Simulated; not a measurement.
G0W0 rungs for InF3 (R-3c).

```yaml
crystal:
  lattice:
    - [2.70515, 1.56182, 4.79250]
    - [-2.70515, 1.56182, 4.79250]
    - [0.00000, -3.12364, 4.79250]
  atoms:
    - { symbol: In, position: [0.00000, 0.00000, 0.00000] }
    - { symbol: In, position: [0.50000, 0.50000, 0.50000] }
    - { symbol: F, position: [0.85840, 0.64160, 0.25000] }
    - { symbol: F, position: [0.25000, 0.85840, 0.64160] }
    - { symbol: F, position: [0.64160, 0.25000, 0.85840] }
    - { symbol: F, position: [0.14160, 0.35840, 0.75000] }
    - { symbol: F, position: [0.75000, 0.14160, 0.35840] }
    - { symbol: F, position: [0.35840, 0.75000, 0.14160] }
```

The cell and positions come from the Crystallography Open Database and are kept as given unless a step says otherwise.

Runs so far (start LDA, hard PAW files, 4×4×4 mesh). Times are wall times on 1 × NVIDIA H100 80GB HBM3 (shared by 3 runs) with 4 threads of AMD EPYC 7R13 (Zen 3), shared host, good to a factor of about two.

```tsv
bands summed	cutoff (eV)	gap on the mesh (eV)	time
360	110	7.490	52 s
764	190	7.651	2.1 min
1265	270	7.768	3.3 min
```

Q: What should the next rung give, with 2085 bands and screening to 380 eV, and where is the limit?

The error falls about as one over the bands when the cutoff rises with them. A line through the two highest rungs given predicts 7.839 eV; the run gave 7.874 eV, a miss of 0.035 eV, so the law holds only roughly here. The two highest rungs put the limit near 8.036 eV, the pair below near 7.947 eV; their difference is a rough measure of what is unsettled in bands and cutoff; the mesh is a separate error.

Gaps are over the mesh's points; an edge off the mesh would be missed. Limits: not at the basis limit; no spin-orbit coupling.

[Paths, hosts, dates, memory and timing lines, banners, echoed tables and standing remarks are left out of the program output.]

[Logs are printed without paths, hosts, clocks, repeated set-up lines and the standing remarks that a program may print on its own settings, such as how far it seeks lower states.]

[Runs of the session that timed out or met a known fault of the program may be left out.]

[Cells called generated may have been cut or substituted from an entry of the Crystallography Open Database or the Materials Project.]

[Hosts, paths, dates, database ids (printed as entryN), source tags and the programs' standing remarks are cut or masked in the printed files.]
